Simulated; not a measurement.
# Angle-resolved view of the (100) face of fcc Ir (6-atom slab), part 3 of 3

Aim: the bands that angle-resolved photoemission would see on the (100) face of fcc Ir (6-atom slab), and the vacuum level. Spin–orbit coupling is left out of the bands unless a step names it.

DFT, PBEsol, plane-wave PAW, scalar-relativistic; PAW set soft_1.

So far, work function, upper face (eV): step 3 (relaxation) 5.69; step 4 (bands by layer) 5.68.

### Step 5. Z+1 stand-in on atom 1

System of this step: Ir23Pt. The cell holds 24 atoms: 1 Pt and 23 Ir. Its edges and angles: a = 5.418 Å, b = 7.662 Å, c = 22.578 Å, α = 90.0°, β = 90.0°, γ = 135.0°. It derives from Ir. Regions: L1, 4 atoms (1 Pt and 3 Ir); L2, 4 atoms (4 Ir); L3, 4 atoms (4 Ir); mid, 4 atoms (4 Ir); rest, 8 atoms (8 Ir). Vacuum lies along c.

An atom with a screened core hole acts much like the next element, so total energies with that element on different sites give core-level shifts. The cell is repeated 2×2×1 to part the stand-in from its images.

The input, input.yaml:

```yaml
crystal:
  lattice:
    - [5.4181350002, 0.0, 0.0]
    - [-5.4181350002, 5.4181350002, 0.0]
    - [0.0, 0.0, 22.578]
  atoms:
    - { symbol: Pt, position: [0.5, 0.5, 0.7080574369] }
    - { symbol: Ir, position: [0.5, 1.0, 0.7080574369] }
    - { symbol: Ir, position: [1.0, 0.5, 0.7080574369] }
    - { symbol: Ir, position: [1.0, 1.0, 0.7080574369] }
    - { symbol: Ir, position: [0.5, 0.25, 0.6277659428] }
    - { symbol: Ir, position: [0.5, 0.75, 0.6277659428] }
    - { symbol: Ir, position: [1.0, 0.25, 0.6277659428] }
    - { symbol: Ir, position: [1.0, 0.75, 0.6277659428] }
    - { symbol: Ir, position: [0.5, 0.5, 0.542421827] }
    - { symbol: Ir, position: [0.5, 1.0, 0.542421827] }
    - { symbol: Ir, position: [1.0, 0.5, 0.542421827] }
    - { symbol: Ir, position: [1.0, 1.0, 0.542421827] }
    - { symbol: Ir, position: [0.5, 0.25, 0.457578173] }
    - { symbol: Ir, position: [0.5, 0.75, 0.457578173] }
    - { symbol: Ir, position: [1.0, 0.25, 0.457578173] }
    - { symbol: Ir, position: [1.0, 0.75, 0.457578173] }
    - { symbol: Ir, position: [0.5, 0.5, 0.3722340572] }
    - { symbol: Ir, position: [0.5, 1.0, 0.3722340572] }
    - { symbol: Ir, position: [1.0, 0.5, 0.3722340572] }
    - { symbol: Ir, position: [1.0, 1.0, 0.3722340572] }
    - { symbol: Ir, position: [0.5, 0.25, 0.2919425631] }
    - { symbol: Ir, position: [0.5, 0.75, 0.2919425631] }
    - { symbol: Ir, position: [1.0, 0.25, 0.2919425631] }
    - { symbol: Ir, position: [1.0, 0.75, 0.2919425631] }
kpoints:
  mp_grid: { grid: [10, 10, 1] }
scf:
  occupations: { method: fermi_dirac, width: 0.05 }
  n_extra_bands: 10
hamiltonian:
  xc: pbesol
  pseudopotentials: { kind: paw, paw: { folder: soft_1 }, xc_functional: pbe }
output:
  forces: true
  write_potential: true
  volumetric_format: []
efield:
  axis: 3
  dipole_correction: true
```

Run with:

```console
$ dft run input.yaml --threads 4 --pin off --max-ram 22528MiB --backend cpu --events-out ev --progress --plain --runs-dir out
```

Numbers of over 12 decimals in the logs are rounded to 6 here.

The log of the run:

```text
[...]
Crystal: 24 atoms, lattice volume = 662.804 Å³
Basis set: ecut = 420 eV, 12871 PW (Γ), exchange–correlation on 80×108×320 points (8 copies of the dense FFT grid, shifted against one another)
Bands: 215, of which v1, the nominal top of the filled ones, is band 205 counted from 1 (204 counted from 0)
Symmetry: 8 space group operations
[...]
k-points: 21 of 100
[...]
SCF iter   1: F=—  HF=-283789.724768 eV  |F-HF|=—  |Δ(HF+E_count)|=         —  Δρ=5.82e-2  dr2=7.66e1  ethr=3.10e-3  p=-0.000 e·Å  D=-1.35e-6 V/Å  ΔV_dip=0.00 eV  dr2_dipole=2.47e1  V_vac-E_F(+/−)=6.61/6.61 eV  ⟨swp⟩=7.1  Hψ=19204  notcnv=0
efield: sawtooth ramp at fractional position 0.9500 (placed from the atoms, in the widest stretch of the axis that holds none; the zero of the levels goes with the place), width 0.1000; the density the first Hamiltonian is built on has a dipole p = -0.000 e·Å; the dipole correction subtracts the counter field D = -1.35e-6 V/Å, which shifts the + side's vacuum level by +0.00 eV against the − side's; the planar-averaged density in the ramp window peaks in size at 1.5e-5 e/Å³
[...]
SCF iter   2: F=—  HF=-283788.436951 eV  |F-HF|=—  |Δ(HF+E_count)|=    1.29e0  Δρ=3.81e-2  dr2=1.46e1  ethr=3.10e-3  p=-0.014 e·Å  D=-3.94e-3 V/Å  ΔV_dip=0.09 eV  dr2_dipole=1.03e-1  V_vac-E_F(+/−)=5.52/5.44 eV  ⟨swp⟩=3.0  Hψ=11889  notcnv=0
[...]
SCF iter  11: F=-283784.076019 eV  HF=-283784.076019 eV  |F-HF|=6.98e-9  |Δ(HF+E_count)|=   5.94e-7  Δρ=1.92e-6  dr2=4.80e-8  ethr=2.44e-11  p=0.004 e·Å  D=1.03e-3 V/Å  ΔV_dip=-0.02 eV  dr2_dipole=1.94e-9  V_vac-E_F(+/−)=5.67/5.69 eV  ⟨swp⟩=15.2  Hψ=43159  notcnv=0
WARN: efield: at this solve's end the planar-averaged density reaches 1.22e-5 e/Å³ inside the ramp window [0.9057, 0.0943] (bound 1e-5 e/Å³); the window's nearer edge stands 4.46 Å from this solve's nearest atom along the axis. Its work functions, free energy, forces, stress, dipole, levels and responses can be off, and this figure does not tell by how much. A short vacuum, a low `basis.ecutwfc` or `basis.ecutrho_ratio` and negative occupations (`scf.occupations.method`) can put density there. See the manual's quickstart, § The vacuum guard
SCF 1 converged in 11 iterations: F = -283784.076019 eV  dr2 = 4.80e-8
[...]
SCF converged after 11 iterations
Free energy (F): -283784.076019 eV
[...]
Internal energy: -283783.894231 eV  (E = F + TS)
E sigma→0 (E₀):  -283783.985125 eV
Entropy (-TS):   -0.181787 eV (-7.574 meV/atom)
Fermi energy:    10.314770 eV
Dipole field:    D = 0.001064 V/Å  (p = 0.003897 e·Å, saw-weighted, corrected)
Work function:   Φ+ = 5.6653 eV   Φ− = 5.6893 eV
Levels:          The Fermi level and band energies are counted from a zero that moves with the ramp; work functions are not
Vacuum region:   at the solve's end the planar-averaged density reaches 1.22e-5 e/Å³ inside the ramp window [0.9057, 0.0943] (bound 1e-5 e/Å³)
[...]
--- Forces (eV/Å), atoms counted from 1 ---
  atom   1  Pt     0.00000000     0.00000000     1.07764180
  atom   2  Ir    -0.00000000     0.00000000    -0.18603874
  atom   3  Ir    -0.00000000     0.00000000    -0.06669000
  atom   4  Ir     0.00000000     0.00000000    -0.06669000
  atom   5  Ir     0.28245622    -0.28245622    -0.26835259
  atom   6  Ir    -0.28245622     0.28245622    -0.26835259
  atom   7  Ir    -0.28245622    -0.28245622    -0.26835259
  atom   8  Ir     0.28245622     0.28245622    -0.26835259
  atom   9  Ir    -0.00000000     0.00000000     0.14791354
  atom  10  Ir    -0.00000000     0.00000000     0.27693746
  atom  11  Ir     0.00000000     0.00000000     0.06409545
  atom  12  Ir    -0.00000000    -0.00000000     0.06409545
  atom  13  Ir     0.02059493    -0.02059493    -0.00638090
  atom  14  Ir    -0.02059493     0.02059493    -0.00638090
  atom  15  Ir    -0.02059493    -0.02059493    -0.00638090
  atom  16  Ir     0.02059493     0.02059493    -0.00638090
  atom  17  Ir    -0.00000000     0.00000000    -0.11545175
  atom  18  Ir     0.00000000     0.00000000    -0.10058169
  atom  19  Ir    -0.00000000     0.00000000    -0.06988208
  atom  20  Ir     0.00000000    -0.00000000    -0.06988208
  atom  21  Ir    -0.01058055     0.01058055     0.03585412
  atom  22  Ir     0.01058055    -0.01058055     0.03585412
  atom  23  Ir     0.01058055     0.01058055     0.03585412
  atom  24  Ir    -0.01058055    -0.01058055     0.03585412
  max |Σ_I F_I| component: 5.01e-5 eV/Å
--- Band table (eV; the first three rows and the last of 21) ---
  k-point 0: bands = [... 201 lower, 10.8335, 10.8335, 10.9064, 10.9064, 10.9764, 11.0477, 11.1669, 11.2042, ... 6 higher]
  k-point 1: bands = [... 201 lower, 10.7813, 10.7901, 10.8469, 10.8676, 10.9415, 10.9460, 10.9917, 10.9966, ... 6 higher]
  k-point 2: bands = [... 201 lower, 10.5478, 10.5682, 10.5950, 10.5972, 10.6359, 10.8388, 10.8786, 10.9460, ... 6 higher]
  k-point 20: bands = [... 201 lower, 9.0102, 9.0165, 9.0165, 9.5922, 9.5922, 9.6397, 9.6611, 10.0396, ... 6 higher]
```

The job ended after 3.5 min (4 threads of Arm Neoverse V1, shared host; peak memory 4.3 GiB).

Numbers from this step:

- free energy: -283784.0760 eV
- energy at zero smearing: -283783.9851 eV
- smearing term TS: 0.1818 eV
- symmetry operations: 8

### Step 6. Z+1 stand-in on atom 5

System of this step: Ir23Pt. The cell holds 24 atoms: 23 Ir and 1 Pt. Its edges and angles: a = 5.418 Å, b = 7.662 Å, c = 22.578 Å, α = 90.0°, β = 90.0°, γ = 135.0°. It derives from Ir. Regions: L1, 4 atoms (4 Ir); L2, 4 atoms (1 Pt and 3 Ir); L3, 4 atoms (4 Ir); mid, 4 atoms (4 Ir); rest, 8 atoms (8 Ir). Vacuum lies along c.

The same swap on atom 5.

input.yaml, as its differences from that of step 5:

```diff
@@ -6,3 +6,3 @@
   atoms:
-    - { symbol: Pt, position: [0.5, 0.5, 0.7080574369] }
+    - { symbol: Ir, position: [0.5, 0.5, 0.7080574369] }
     - { symbol: Ir, position: [0.5, 1.0, 0.7080574369] }
@@ -10,3 +10,3 @@
     - { symbol: Ir, position: [1.0, 1.0, 0.7080574369] }
-    - { symbol: Ir, position: [0.5, 0.25, 0.6277659428] }
+    - { symbol: Pt, position: [0.5, 0.25, 0.6277659428] }
     - { symbol: Ir, position: [0.5, 0.75, 0.6277659428] }
```

The log of the run:

```text
[...]
Crystal: 24 atoms, lattice volume = 662.804 Å³
Basis set: ecut = 420 eV, 12871 PW (Γ), exchange–correlation on 80×108×320 points (8 copies of the dense FFT grid, shifted against one another)
Bands: 215, of which v1, the nominal top of the filled ones, is band 205 counted from 1 (204 counted from 0)
Symmetry: 8 space group operations
[...]
k-point 1: bands = [... 201 lower, 10.7546, 10.7976, 10.8665, 10.9105, 10.9234, 10.9646, 10.9854, 10.9917, ... 6 higher]
  k-point 2: bands = [... 201 lower, 10.4989, 10.5518, 10.5876, 10.6150, 10.6345, 10.8691, 10.8878, 10.8980, ... 6 higher]
  k-point 20: bands = [... 201 lower, 9.0054, 9.0220, 9.0220, 9.5596, 9.6516, 9.6516, 9.6584, 10.0175, ... 6 higher]
[key lines of the parts left out:]
SCF converged after 11 iterations
Free energy (F): -283783.218310 eV
Fermi energy:    10.316412 eV
Dipole field:    D = -0.000508 V/Å  (p = -0.001859 e·Å, saw-weighted, corrected)
Work function:   Φ+ = 5.6928 eV   Φ− = 5.6814 eV
```

Elapsed: 3.4 min, on 4 threads; peak memory 4.3 GiB.

Numbers from this step:

```yaml
free_energy: -283783.2183 eV
energy_at_zero_smearing: -283783.1256 eV
smearing_term_ts: 0.1855 eV
fermi_energy: 10.32 eV
```

### Step 7. Z+1 stand-in on atom 9

System of this step: Ir23Pt. The cell holds 24 atoms: 23 Ir and 1 Pt. Cell: a = 5.418 Å, b = 7.662 Å, c = 22.578 Å, α = 90.0°, β = 90.0°, γ = 135.0°. It derives from Ir. Regions: L1, 4 atoms (4 Ir); L2, 4 atoms (4 Ir); L3, 4 atoms (1 Pt and 3 Ir); mid, 4 atoms (4 Ir); rest, 8 atoms (8 Ir). Vacuum lies along c.

The same swap on atom 9.

input.yaml, as its differences from that of step 6:

```diff
@@ -10,3 +10,3 @@
     - { symbol: Ir, position: [1.0, 1.0, 0.7080574369] }
-    - { symbol: Pt, position: [0.5, 0.25, 0.6277659428] }
+    - { symbol: Ir, position: [0.5, 0.25, 0.6277659428] }
     - { symbol: Ir, position: [0.5, 0.75, 0.6277659428] }
@@ -14,3 +14,3 @@
     - { symbol: Ir, position: [1.0, 0.75, 0.6277659428] }
-    - { symbol: Ir, position: [0.5, 0.5, 0.542421827] }
+    - { symbol: Pt, position: [0.5, 0.5, 0.542421827] }
     - { symbol: Ir, position: [0.5, 1.0, 0.542421827] }
```

The log of the run:

```text
[...]
Crystal: 24 atoms, lattice volume = 662.804 Å³
Basis set: ecut = 420 eV, 12871 PW (Γ), exchange–correlation on 80×108×320 points (8 copies of the dense FFT grid, shifted against one another)
Bands: 215, of which v1, the nominal top of the filled ones, is band 205 counted from 1 (204 counted from 0)
Symmetry: 8 space group operations
[...]
k-point 1: bands = [... 201 lower, 10.8002, 10.8096, 10.8125, 10.8681, 10.8817, 10.9462, 10.9909, 10.9982, ... 6 higher]
  k-point 2: bands = [... 201 lower, 10.5440, 10.5703, 10.5913, 10.6114, 10.6321, 10.8479, 10.9201, 10.9332, ... 6 higher]
  k-point 20: bands = [... 201 lower, 9.0125, 9.0125, 9.0129, 9.5526, 9.5526, 9.6377, 9.6574, 9.9898, ... 6 higher]
[key lines of the parts left out:]
SCF converged after 11 iterations
Free energy (F): -283783.371273 eV
Fermi energy:    10.316408 eV
Dipole field:    D = -0.001927 V/Å  (p = -0.007058 e·Å, saw-weighted, corrected)
Work function:   Φ+ = 5.7112 eV   Φ− = 5.6677 eV
```

The job ended after 3.4 min (4 threads; peak memory 4.3 GiB; 13 min of CPU time).

This step gave:

```yaml
free_energy: -283783.3713 eV
energy_at_zero_smearing: -283783.2761 eV
smearing_term_ts: 0.1904 eV
```

### Step 8. Z+1 stand-in on atom 13

System of this step: Ir23Pt. The cell holds 24 atoms: 23 Ir and 1 Pt. Its edges and angles: a = 5.418 Å, b = 7.662 Å, c = 22.578 Å, α = 90.0°, β = 90.0°, γ = 135.0°. It derives from Ir. Regions: L1, 4 atoms (4 Ir); L2, 4 atoms (4 Ir); L3, 4 atoms (4 Ir); mid, 4 atoms (1 Pt and 3 Ir); rest, 8 atoms (8 Ir). Vacuum lies along c.

The same swap on atom 13.

input.yaml, as its differences from that of step 7:

```diff
@@ -14,3 +14,3 @@
     - { symbol: Ir, position: [1.0, 0.75, 0.6277659428] }
-    - { symbol: Pt, position: [0.5, 0.5, 0.542421827] }
+    - { symbol: Ir, position: [0.5, 0.5, 0.542421827] }
     - { symbol: Ir, position: [0.5, 1.0, 0.542421827] }
@@ -18,3 +18,3 @@
     - { symbol: Ir, position: [1.0, 1.0, 0.542421827] }
-    - { symbol: Ir, position: [0.5, 0.25, 0.457578173] }
+    - { symbol: Pt, position: [0.5, 0.25, 0.457578173] }
     - { symbol: Ir, position: [0.5, 0.75, 0.457578173] }
```

The log of the run:

```text
[...]
Crystal: 24 atoms, lattice volume = 662.804 Å³
Basis set: ecut = 420 eV, 12871 PW (Γ), exchange–correlation on 80×108×320 points (8 copies of the dense FFT grid, shifted against one another)
Bands: 215, of which v1, the nominal top of the filled ones, is band 205 counted from 1 (204 counted from 0)
Symmetry: 8 space group operations
[...]
k-point 1: bands = [... 201 lower, 10.8002, 10.8096, 10.8125, 10.8681, 10.8817, 10.9462, 10.9908, 10.9982, ... 6 higher]
  k-point 2: bands = [... 201 lower, 10.5440, 10.5703, 10.5913, 10.6114, 10.6321, 10.8479, 10.9201, 10.9331, ... 6 higher]
  k-point 20: bands = [... 201 lower, 9.0125, 9.0125, 9.0129, 9.5526, 9.5526, 9.6377, 9.6574, 9.9898, ... 6 higher]
[key lines of the parts left out:]
SCF converged after 11 iterations
Free energy (F): -283783.371273 eV
Fermi energy:    10.316404 eV
Dipole field:    D = 0.001932 V/Å  (p = 0.007075 e·Å, saw-weighted, corrected)
Work function:   Φ+ = 5.6676 eV   Φ− = 5.7112 eV
```

The job ended after 3.4 min (4 threads; peak memory 4.3 GiB).

### Step 9. Shifts from the Z+1 runs

An atom with a screened core hole acts like the next element, so the difference of two such total energies is the shift between the two sites; positive is more bound. Shifts count from the last listed atom of each element.

```
atom   region  replaced by  shell meant  free energy (eV)  shift (eV)
 Ir1  layer 1           Pt           4f       -283784.076       -0.70
 Ir5  layer 2           Pt           4f       -283783.218       +0.15
 Ir9  layer 3           Pt           4f       -283783.371       -0.00
Ir13   middle           Pt           4f       -283783.371       +0.00
```

The stand-in's nearest image is 5.4 Å away. The method gives no absolute levels and the same shift for every shell of an atom. Sites with equal energies can be equivalent by symmetry.

### Step 10. Summary of results

```
work function                                                                 : 5.68 eV
states held at the top                                                        : 0.96 eV at Γ (48 % on each face); -1.52 eV at Γ (47 % on each face)
Ir 5d centre of the filled part above −10 eV, from the plotted curve, layer 1 : -2.94 eV
Ir 5d centre of the filled part above −10 eV, from the plotted curve, layer 3 : -3.88 eV
Ir 5d centre of the filled part above −10 eV, from the plotted curve, middle  : -3.88 eV
Ir core shifts among the listed atoms, from the last listed one               : -0.70 to +0.15 eV
```

What this shows: The Fermi level of the (100) face of fcc Ir (6-atom slab) lies 5.68 eV below the vacuum. 2 levels of weight over 0.3 between −3.0 and 1.2 eV at the labelled points keep to the outer layers (over 36 % in the top region, under 6 % in the middle), as surface states do (in so thin a slab a quantum-well level with a node in the middle can look the same); of these the nearest to the zero is at 0.96 eV (Γ), an empty state that only inverse or two-photon photoemission would see. Core shifts by the Z+1 route: Ir -0.70 to +0.15 eV. Among the sites run, the most bound Ir 4f level is that of Ir5 (layer 2), bonded to 12 Ir; the least bound, 0.86 eV shallower, that of Ir1 (layer 1), bonded to 8 Ir. At 21.2 eV the valence spectrum has its highest listed peaks within 10.8 eV at 0.9 eV (Ir 5d), 2.2 eV (Ir 5d), 3.5 eV (Ir 5d), 5.0 eV (Ir 5d) and 6.2 eV (Ir 5d). At 1486.7 eV the valence spectrum has its highest listed peaks within 12.2 eV at 0.9 eV (Ir 5d), 2.1 eV (Ir 5d), 3.5 eV (Ir 5d) and 6.2 eV (Ir 5d). The shell named is the one with most of the intensity, cross sections included, not always the one with most states there. Small or evenly spaced maxima in the DOS and spectra can be ripples of the k-mesh or the slab's few quantum-well levels. Spin–orbit coupling is left out, which matters for the heavy atoms here. The slab's own atoms span 9.4 Å, so bulk bands appear as a few quantum-well levels, and states of the two faces can mix. The program warns of density or levels in the vacuum in some of these runs, so vacuum levels and energy differences can be a little off.

[Logs are printed without paths, hosts, clocks, repeated set-up lines and the standing remarks that a program may print on its own settings, such as how far it seeks lower states.]

[Hosts, paths, dates, database ids (printed as entryN), source tags and the programs' standing remarks are cut or masked in the printed files.]

[Maps of the electrostatic potential energy from the program leave out the sawtooth potential of an applied field or a dipole correction, so their vacuum need not be flat; work functions include it.]
